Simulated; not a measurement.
Entries from a set of simulations; values are calculated unless marked as measured.

### Structural relaxation of a frame of liquid Na2CO3 from 1100 K (174 atoms)

The cell holds 174 atoms: 29 C, 87 O and 58 Na. Its edges and angles: a = 13.697 Å, b = 13.697 Å, c = 13.697 Å, α = 90.0°, β = 90.0°, γ = 90.0°. 58 Na+, 29 CO3 2- placed at random, at 1.99 g/cm^3; overlaps pushed apart, then 10 ps at 1500 K with harmonic planar carbonate ions with charges +1 on C and -1 on O; Joung-Cheatham ions (J. Phys. Chem. B 112, 9020 (2008)); charges of ions scaled by 0.8. Snapshot after 20 ps at 1100 K and fixed volume. The density is a measured one.; then relaxed.

* method: Kohn-Sham DFT, PBEsol, PAW (set soft_2), plane waves
* program: unnamed code
* settings of one run: cutoff 420 eV, 1×1×1 k-mesh, fixed occupations, threads 4, repeats 1×1×1
* cost: 3 runs, 30 min in all on 4 threads of Intel Xeon Platinum 8259CL at 2.50GHz (Skylake/Cascade Lake), shared host (the runs of this entry)
* notes: One k-point samples the zone, so gaps and level spacings can miss the band edges. The program’s warnings: xc potential rough in thin density. Between filled and empty levels lie 3.26 eV (at Γ alone); a semilocal functional tends to put such gaps too low. In a disordered cell it changes from sample to sample and from frame to frame.
* energy change in the relaxation: -228.2 meV/atom
* r.m.s. displacement: 0.932 Å
* largest displacement: 2.561 Å
* free energy per atom: -813.9411 eV/atom
* pressure: -1.43 GPa
* r.m.s. force component: 0.00733 eV/Å
* spacing of highest filled and lowest empty level: 3.261 eV
* wall time of the 3 DFT runs: 30 min

Relaxation lowers the energy by 228 meV/atom and moves atoms by 0.93 Å r.m.s.; the r.m.s. force component goes from 2.3 to 0.0073 eV/Å, the pressure goes from 4.5 to -1.4 GPa, and the gap from 0.934 to 3.26 eV. By the final cutoffs 75 of 381 bonded pairs parted and 77 joined. The energy was still falling by growing amounts at the end, so a soft direction may be left unrelaxed. From the first step to the last the energy fell by 39.715 eV, and the largest move was 2.56 Å (Na134).

[Hosts, paths, dates, database ids (printed as entryN), source tags and the programs' standing remarks are cut or masked in the printed files.]
